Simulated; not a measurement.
# V_Mg-V_O in MgO (Fm-3m), charge −1, part 2 of 2

How does the lattice of MgO (Fm-3m) respond to V_Mg-V_O at charge −1, and which states lie at the filling edge? The model is a cell of 54 host atoms with 1 Mg and 1 O taken out.

Plane-wave PAW DFT, r2SCAN and PBEsol; relaxation and single points of a defect supercell at fixed charge in a uniform background.

So far: Set-up; Relaxing the atoms, r2SCAN.

## (3) Levels and charges at this geometry

Level of this step: plane-wave PAW DFT, r2SCAN; single point of a charged defect supercell on the structure relaxed with r2SCAN.

Defect states can disperse in a cell of this size, so the energy is taken again at a 2×2×2 shifted mesh, on the relaxed structure. This run also reports how far each state near the gap is spread, and the spin density at the nuclei.

The sampling is now a 2×2×2 shifted mesh.

qm1_M1.point/input.yaml

```yaml
crystal:
  checkpoint: "../qm1_M1.relax.run"
  host: checkpoint
total_charge: -1
basis:
  ecutwfc: 500
  xc_grid: 2
hamiltonian:
  xc: r2scan
kpoints:
  mp_grid: { grid: [2, 2, 2], shift: [0.5, 0.5, 0.5] }
magnetization:
  spin_polarized: true
  initial_magnetization: 1
  spin_locking: { lock_magnetization: hard }
scf:
  occupations: { method: fermi_dirac, width: 0.01 }
  max_iter: 80
output:
  forces: true
  eigenvalues: true
  charged_corrections:
    epsilon: 3.23
    static_epsilon: 10.09
    defect_position: [0.583333, 0.583333, 0.416667]
  eigenstates: { localisation: true }
  populations: true
  efg: {}
  band_densities: [{ bands: [v1, v1] }, { bands: [c1, c1] }]
  write_density: true
  write_potential: true
  volumetric_format: npy
checkpoint:
  read: "../qm1_M1.relax.run"
  write: "../qm1_M1.point.run"
  compress: false
  write_wavefunctions: false
  write_every: 100000
```

Started as:

```
> dft run input.yaml --threads 4 --pin off --max-ram 7536MiB --backend cpu --events-out ev --progress --plain --runs-dir out
```

Numbers of over 12 decimals in the logs are rounded to 6 here.

What it wrote:

```text
[...]
crystal.checkpoint: the structure is that of <dir>, a `relax` run, at its step 4: its result, under r2scan at a charge of -1 e; 52 atoms read, 0 with a starting moment; crystal.structure_sha256 for this input is
[...]
Crystal: 52 atoms, lattice volume = 501.666 Å³
Basis set: ecut = 500 eV, 12675 PW (Γ), exchange–correlation on 144×144×144 points (8 copies of the dense FFT grid, shifted against one another)
Bands: 261, of which v1, the nominal top of the filled ones, is band 209 counted from 1 (208 counted from 0)
Symmetry: 1 space group operations
[...]
k-points: 4 of 8 (time reversal used)
[...]
Stability of the state it starts from, as read at its close in the collinear treatment: not read, because the mixer in use, unlike msr1, does not test its closes by its own steps (another_mixer); its run was given moments
Starting moments: Σ|m| = 1 μB on 52 of 52 sites; this step starts from the density that it was given
[...]
SCF iter   9: F=-64942.440177 eV  HF=-64942.440177 eV  |F-HF|=1.11e-9  |Δ(HF+E_count)|=  3.27e-10  Δρ=1.40e-6 (↑1.39e-6 ↓1.40e-6)  dr2=2.49e-8  dr2_τ=5.52e-10  dr2_m=1.48e-10  M=1.000 μB ∫|m|=1.069 μB  ethr=1.62e-11  ⟨swp⟩=8.1  Hψ=11093  notcnv=0
SCF 1 converged in 9 iterations: F = -64942.440177 eV  dr2 = 2.49e-8
[...]
this state was not tested for a lower state beside it, because the mixer in use, unlike msr1, does not test its closes by its own steps (another_mixer; see scf.mixing.algorithm and scf.lower_state_search)
SCF converged after 9 iterations
Magnetization: 1.0000 μB (209.0000 up, 208.0000 down)
Absolute magnetization: 1.0673 μB (∫|ρ↑−ρ↓|, with the PAW one-centre terms)
[...]
Per-site moments (μB) at R_I (Å): [(2.904505651200924e-6, 0.817597), (0.00081825, 0.863913), (0.000417293, 0.863136), [... 49 left out ...]
Free energy (F): -64942.440177 eV
[...]
Internal energy: -64942.440177 eV  (E = F + TS)
E sigma→0 (E₀):  -64942.440177 eV
Fermi energy:    10.579874 (↑ 11.741552, ↓ 9.416801) eV
[...]
--- Forces (eV/Å), atoms counted from 1 ---
  atom   1  Mg    -0.00130296    -0.00099346     0.00972350
  atom   2  O     -0.00291460    -0.00300632    -0.00165704
  [... 6 atoms left out ...]
  atom   9  Mg     0.00298021    -0.00246699    -0.00005020
  [... 21 atoms left out ...]
  atom  31  O      0.01198784     0.02072092    -0.00198749
  atom  32  Mg     0.00403682     0.04473015    -0.00341650
  atom  33  O     -0.03909851    -0.01504248    -0.00940599
  atom  34  Mg    -0.04344331    -0.00163937    -0.01494971
  [... 8 atoms left out ...]
  atom  43  O      0.02185154     0.01262666    -0.00272814
  atom  44  Mg     0.04410222     0.00329769    -0.00323762
  atom  45  O     -0.01520840    -0.03816014    -0.00948909
  atom  46  Mg    -0.00134188    -0.04273716    -0.01495962
  [... 4 atoms left out ...]
  atom  51  Mg     0.00099515     0.00287209    -0.00242924
  [... 1 atom left out ...]
  max |Σ_I F_I| component: 2.30e-2 eV/Å
--- PAW observables at the nuclei: V_zz in 10²¹ V/m², potentials from the cell's mean, atoms counted from 1 ---
  [... 16 lines on atoms farther from the defect left out ...]
  atom   9  Mg V_zz =    -0.502593   η = 0.4783   by run symmetry: allowed
            electrostatic potential = -1105.133682 V   contact ρ = 7782.104920 e/Å³   contact ρ_s (e/Å³): all electrons -0.005666, valence -0.005594
  [... 42 lines on atoms farther from the defect left out ...]
  atom  31  O  V_zz =    -2.295272   η = 0.3618   by run symmetry: allowed
[...]
atom  32  Mg V_zz =    +1.247180   η = 0.6686   by run symmetry: allowed
[...]
atom  33  O  V_zz =    -2.298144   η = 0.3540   by run symmetry: allowed
[...]
atom  34  Mg V_zz =    +1.252233   η = 0.6247   by run symmetry: allowed
[...]
atom  43  O  V_zz =    -2.295537   η = 0.3616   by run symmetry: allowed
[...]
atom  44  Mg V_zz =    +1.247964   η = 0.6676   by run symmetry: allowed
[...]
atom  45  O  V_zz =    -2.297915   η = 0.3535   by run symmetry: allowed
[...]
atom  46  Mg V_zz =    +1.253958   η = 0.6280   by run symmetry: allowed
[...]
atom  51  Mg V_zz =    -0.506778   η = 0.4523   by run symmetry: allowed
[...]
--- Charged-cell corrections in eV (Makov–Payne, q = -1.000 e, ε = 3.230 of the electrons, 10.090 with the ions) ---
[...]
E_corr1          = +0.810253  (monopole, q²α_M/2εL)
  F Makov-Payne    = n/a  (the rows are of the electrons' constant alone; dft place-levels tells what screens the charge)
[...]
--- Band table (eV; the first three rows and the last of 8) ---
[...]
[... further k-points left out ...]
--- Löwdin populations: 52 sites ---
  site symbol       q [e]    m [muB]
     0     Mg      8.4387     0.0000
     1      O      7.4237     0.0008
  [... 6 atoms left out ...]
     8     Mg      8.4382    -0.0000
  [... 21 atoms left out ...]
    30      O      7.4336     0.0117
    31     Mg      8.5187     0.0878
    32      O      7.4338     0.0116
    33     Mg      8.5186     0.0878
  [... 8 atoms left out ...]
    42      O      7.4336     0.0117
    43     Mg      8.5187     0.0878
    44      O      7.4337     0.0116
    45     Mg      8.5186     0.0878
  [... 4 atoms left out ...]
    50     Mg      8.4380    -0.0000
  [... 1 atom left out ...]
  spilling = 0.009600 (of n_electrons = 417.000000)
--- Band densities, each state counted as filled ---
  window                                       electrons  max residual (eV)  cut levels
  bands: [v1, v1]                    1.000000 + 1.000000             2.4e-4           0
  bands: [c1, c1]                    1.000000 + 1.000000             1.8e-4           0
```

It took 2.1 min on 4 threads of Arm Neoverse V2, shared host; peak memory 3.8 GiB; 8.4 min of CPU time.

In the SCF lines HF is the Harris–Foulkes energy and dr2 the Hartree energy of the density residual, in eV; the loop may stop once dr2 is under the threshold and the program's other checks hold. Hψ counts applications of the Hamiltonian.

Under r2SCAN at a 2×2×2 shifted mesh the largest force component on this structure is 0.06 eV/Å.

States next to the filling edge at the first k-point, on the run's own zero (eigenstates.tsv). The participation number counts the atoms that a state is spread over, of 52; bands count from 0.

```
spin  band  energy (eV)  occupation  participation  largest share on  share
down   202        6.958        1.00           23.1               O49   0.07
down   203        6.973        1.00           13.1               O31   0.12
down   204        7.135        1.00           10.4               O49   0.18
down   205        7.363        1.00            9.9               O31   0.19
down   206        7.427        1.00            8.2               O45   0.21
down   207        7.429        1.00            6.3               O49   0.35
down   208       11.387        0.00           11.8              Mg28   0.13
down   209       13.892        0.00           49.3              Mg28   0.03
down   210       15.112        0.00           32.8              Mg34   0.06
down   211       15.442        0.00           18.4              Mg34   0.09
down   212       15.693        0.00           30.7              Mg28   0.08
  up   203        6.962        1.00           13.0               O31   0.12
  up   204        7.117        1.00           10.6               O49   0.18
  up   205        7.345        1.00            9.2               O31   0.20
  up   206        7.404        1.00            8.4               O45   0.21
  up   207        7.421        1.00            6.1               O49   0.36
  up   208        9.535        1.00           10.6              Mg28   0.15
  up   209       13.710        0.00           50.0              Mg34   0.03
  up   210       14.719        0.00           19.5              Mg34   0.10
  up   211       14.872        0.00           12.7              Mg46   0.12
  up   212       15.409        0.00           23.6              Mg28   0.12
  up   213       15.866        0.00           45.6              Mg28   0.04
```

Under r2SCAN at the first k-point of a 2×2×2 shifted mesh, the highest filled state is spin up, spread over 11 of 52 atoms, and the lowest empty one, 1.85 eV above it, is spin down, spread over 12 of 52 atoms.

Löwdin populations of the atoms near the centre, and their excess over far atoms of the same element, which can also hold differences between inequivalent host sites (the log counts sites from 0):

```csv
atom,distance from the centre (Å),electrons,excess
Mg46,2.40,8.519,0.076
Mg34,2.40,8.519,0.076
Mg44,2.41,8.519,0.076
Mg32,2.41,8.519,0.076
O45,2.45,7.434,0.006
O43,2.46,7.434,0.005
O33,2.46,7.434,0.006
O31,2.46,7.434,0.005
```

The atoms' spheres hold 0.28 of the 1 μB, none over 0.03 μB.

Isotropic hyperfine couplings from the contact spin densities (Fermi contact term with core polarisation, no dipolar part), the largest:

```csv
atom,isotope,distance from the centre (Å),contact spin density (e/Å³),A (MHz)
O22,17O,3.75,0.237,-21.3
O10,17O,3.75,0.237,-21.3
O24,17O,3.75,0.235,-21.1
O12,17O,3.75,0.235,-21.1
Mg28,25Mg,3.20,0.501,-20.3
O29,17O,3.14,0.185,-16.6
O26,17O,3.15,0.183,-16.5
O16,17O,3.15,0.182,-16.3
O39,17O,3.14,0.182,-16.3
Mg34,25Mg,2.40,0.372,-15.1
```

Spin density in the ac plane at fractional y = 0.583, through the centre.

Ten even steps from '_' (-0.001 e/Å³) to '@' (0.073 e/Å³), each cell a mean:
```
__________________________________________________
__________________________________________________
__________________________________________________
__________________________________________________
__________________________________________________
__________________________________________________
__________________________________________________
________________......____________________________
______________..--====--..________________________
____________..::++**##**--::______________________
______________--++%%@@%%**--..____________________
______________::++%%@@@@##++::..__________________
______________..==##@@@@%%++--..__________________
________________::++%%%%##++--::__________________
__________________::++****++--::..________________
____________________::--==--::..__________________
______________________....::....__________________
__________________________________________________
__________________________________________________
__________________________________________________
__________________________________________________
__________________________________________________
__________________________________________________
__________________________________________________
```
Columns run along a (8.9 Å), rows up along c (8.9 Å).

Electrostatic potential energy in the ac plane at fractional y = 0.583, through the centre. With pseudopotentials it is smooth inside the atoms' cores, unlike the true potential.

Values in eV, 13 rows by 16 columns, each cell a mean:
```
  4   4   8  11  10   5   1   5  10  11   8   3   4   9  11   9
 11   8   8  11  10  10   9   6  10  11  11  11   6   9  11  11
  6   6  -6   6   7   5   7  -4   2   8   6   8   2  -2   8   5
 -9   1   8   9   5  -6  -2   7   9   7  -5  -5   6   9   9  -1
 -4  -2   7  11   9   2  -2   5  10  10   2  -7   1   9  11   6
  9   7   9  11  11  10   8   9  11  12  11   9   8  10  11  11
  9   6  -5   8   9   8  10  12  13  13  14  14   8   5  10   8
 -3   6   5   7   5  -1   3  10  13  14  15  15  14  11   8  -2
-10  -1   9  11   7  -4  -5   5  11  13  14  15  15  14  11   1
  6   5   9  11  11   8   5   7  10  12  14  15  15  14  12  10
 10   5   2  10  10  10   8   0   8  10  10  12  11  11  11   9
  0   6  -1   6   5   0   6   2   3   7  -1   2   7   5   8   0
-11  -1   9  11   5  -9  -7   6  11   8  -4 -11   2  10   9  -1
```
Columns run along a (8.9 Å; values clipped at the 3rd and 97th percentile), rows up along c (8.9 Å).

Valence density in the ac plane at fractional y = 0.583, through the centre. It is the smooth field of the valence electrons, not physical close to the nuclei.

Ten even steps from '0' (0.0 e/Å³) to '9' (1.8 e/Å³), each cell a mean:
```
1100000002100000011000000
0111000001110000001100000
0133100001332000012321000
0257510001475200013673100
0159931001489510002696210
1125742111246521111366311
6312321123112211341122212
7610110023100100384101101
1210000000000000023100000
0111000000000000001110000
0233100000000000002321000
0257520000000000002463100
0149941000000000001365210
1125742100000000000134211
6211221122000000000011113
7510010024100000000000002
1210000001100000000000000
0111000001110000000000000
1233100001332100001110000
0257510001476200002442000
0259831001389510002464200
2125641111246521111355312
7311221144112211473123213
6410010137200000264101101
```
Columns run along a (8.9 Å), rows up along c (8.9 Å).

## (4) Single point, PBEsol

PBEsol on the same structure is run to see how far the result rests on the functional, though not on the errors that semilocal functionals share; the sampling changes too, to one point at (¼, ¼, ¼), so differences hold both changes. This run also reports how far each state near the gap is spread, and the spin density at the nuclei.

The sampling is now one point at (¼, ¼, ¼).

qm1_M1.pbesol/input.yaml

```yaml
crystal:
  checkpoint: "../qm1_M1.relax.run"
  host: checkpoint
total_charge: -1
basis:
  ecutwfc: 420
  xc_grid: 2
hamiltonian:
  xc: pbesol
kpoints:
  mp_grid: { grid: [1, 1, 1], shift: [0.25, 0.25, 0.25] }
magnetization:
  spin_polarized: true
  initial_magnetization: 1
  spin_locking: { lock_magnetization: hard }
scf:
  occupations: { method: fermi_dirac, width: 0.01 }
  max_iter: 80
output:
  forces: true
  eigenvalues: true
  charged_corrections:
    epsilon: 3.23
    static_epsilon: 10.09
    defect_position: [0.583333, 0.583333, 0.416667]
  eigenstates: { localisation: true }
  populations: true
  efg: {}
checkpoint:
  write: "../qm1_M1.pbesol.run"
  compress: false
  write_wavefunctions: false
  write_every: 100000
```

What it wrote:

```text
[...]
Crystal: 52 atoms, lattice volume = 501.666 Å³
Basis set: ecut = 420 eV, 9841 PW (Γ), exchange–correlation on 120×120×120 points (8 copies of the dense FFT grid, shifted against one another)
Bands: 261, of which v1, the nominal top of the filled ones, is band 209 counted from 1 (208 counted from 0)
Symmetry: 1 space group operations
[...]
k-points: 1
[...]
Starting moments: Σ|m| = 1 μB on 52 of 52 sites
[...]
SCF iter  11: F=-64357.544401 eV  HF=-64357.544401 eV  |F-HF|=5.64e-9  |Δ(HF+E_count)|=   1.25e-7  Δρ=9.31e-7 (↑9.12e-7 ↓9.31e-7)  dr2=1.31e-8  dr2_m=1.45e-11  M=1.000 μB ∫|m|=1.040 μB  ethr=2.40e-11  ⟨swp⟩=12.0  Hψ=2710  notcnv=0
SCF 1 converged in 11 iterations: F = -64357.544401 eV  dr2 = 1.31e-8
[...]
SCF converged after 11 iterations
[...]
atom  51  Mg V_zz =    -0.556526   η = 0.2591   by run symmetry: allowed
[...]
E_corr1          = +0.810253  (monopole, q²α_M/2εL)
[...]
--- Band table (eV) ---
[...]
--- Löwdin populations: 52 sites ---
  site symbol       q [e]    m [muB]
     0     Mg      8.4742     0.0001
     1      O      7.3813     0.0005
  [... 6 atoms left out ...]
     8     Mg      8.4741     0.0014
  [... 21 atoms left out ...]
    30      O      7.3909     0.0053
    31     Mg      8.5575     0.0945
    32      O      7.3929     0.0127
    33     Mg      8.5534     0.0915
  [... 8 atoms left out ...]
    42      O      7.3909     0.0053
    43     Mg      8.5575     0.0945
    44      O      7.3929     0.0127
    45     Mg      8.5534     0.0915
  [... 4 atoms left out ...]
    50     Mg      8.4749     0.0016
  [... 1 atom left out ...]
  spilling = 0.009985 (of n_electrons = 417.000000)
[key lines of the parts left out:]
Magnetization: 1.0000 μB (209.0000 up, 208.0000 down)
Free energy (F): -64357.544401 eV
Fermi energy:    10.406295 (↑ 11.407722, ↓ 9.422412) eV
```

Elapsed: 25 s, on 4 threads; peak memory 1.7 GiB; 94 s of CPU time.

Under PBEsol at one point at (¼, ¼, ¼) the largest force component on this structure is 0.06 eV/Å.

Under PBEsol at one point at (¼, ¼, ¼), the highest filled state is spin up, spread over 12 of 52 atoms, and the lowest empty one, 1.36 eV above it, is spin down, spread over 13 of 52 atoms.

The atoms' spheres hold 0.23 of the 1 μB, none over 0.03 μB.

Contact couplings A = (2/3) μ0 ge μB gN μN ρs / (2S h), for each element's most abundant magnetic isotope:

| atom | isotope | distance from the centre (Å) | contact spin density (e/Å³) | A (MHz) |
| --- | --- | --- | --- | --- |
| O24 | 17O | 3.75 | 0.314 | -28.2 |
| O12 | 17O | 3.75 | 0.314 | -28.2 |
| O16 | 17O | 3.15 | 0.282 | -25.3 |
| O39 | 17O | 3.14 | 0.282 | -25.3 |
| O22 | 17O | 3.75 | 0.269 | -24.2 |

From the caveats of place-levels on the r2SCAN run of this state at a 2×2×2 shifted mesh, each cut to its opening words:

- charge −1 (1 μB): its alignment with the host at atomic sites is doubtful: the cell is too small to show whether the defect's potential has decayed: take a larger one
- charge −1 (1 μB): the far atoms show a dipole or second moment of the defect's charge, for which the correction takes or leaves out 2.848 eV: further moments aren't read, and [...]
- charge −1 (1 μB): flagged: stability check not made

## (5) Summary of results

| Item | Value |
| --- | --- |
| charge | −1 |
| total moment | 1.00 μB, locked in the input |
| energy gained in the first finished relaxation of this state as set up | 2.14 eV, from the randomly displaced start |
| largest displacement from the ideal sites (r2SCAN) | 0.13 Å |
| atoms nearest to the centre (r2SCAN) | Mg 2.40, Mg 2.40, Mg 2.41, Mg 2.41, O 2.45, O 2.46, O 2.46, O 2.46 Å |
| correction by place-levels, image charge and alignment (r2SCAN) | 0.76 eV |
| highest filled state at the first k-point (r2SCAN, 2×2×2 shifted mesh) | spin up, spread over 11 of 52 atoms |
| lowest empty state at the first k-point (r2SCAN, 2×2×2 shifted mesh) | 1.85 eV above it, spin down, spread over 12 of 52 atoms |
| largest contact hyperfine coupling (r2SCAN, 2×2×2 shifted mesh) | -21 MHz (17O, O22) |
| highest filled state at the first k-point (PBEsol, one point at (¼, ¼, ¼)) | spin up, spread over 12 of 52 atoms |
| lowest empty state at the first k-point (PBEsol, one point at (¼, ¼, ¼)) | 1.36 eV above it, spin down, spread over 13 of 52 atoms |
| largest contact hyperfine coupling (PBEsol, one point at (¼, ¼, ¼)) | -28 MHz (17O, O24) |

In words: At charge −1 the cell relaxes by 2.14 eV from its start (a figure that depends in part on that start) in its first finished relaxation; after the last one (r2SCAN) atoms stand up to 0.13 Å from the ideal sites; at the first k-point (r2SCAN, 2×2×2 shifted mesh) the highest filled state is spread over 11 of 52 atoms and the lowest empty one lies 1.85 eV above it. place-levels (r2SCAN) holds charge −1 at 1 μB, and puts (0/−1) at 3.03 eV above the valence top, with a gap of 5.68 eV. The energy fell by 2.143 eV from the randomly displaced start; against the sites as typed, O33 ends farthest off, by 0.13 Å, once the mean shift is taken out. Against a neutral run at the same places, place-levels reads the difference in charge as narrow (0.59 Å where it is widest against the cell, wide from 1.26 Å); the carrier so read can be that of either run. Limits (r2SCAN results): the images are only 8.9 Å apart; r2SCAN makes the gap too small and tends to spread out bound carriers.

[Logs are printed without paths, hosts, clocks, repeated set-up lines and the standing remarks that a program may print on its own settings, such as how far it seeks lower states.]

[Hosts, paths, dates, database ids (printed as entryN), source tags and the programs' standing remarks are cut or masked in the printed files.]

[A defect's name tells the site on which it was built; relaxed atoms can leave that site.]

[For some hosts the program warned that the k-mesh of the response run may be too coarse for force constants and the static dielectric constant; such warnings are not shown here.]
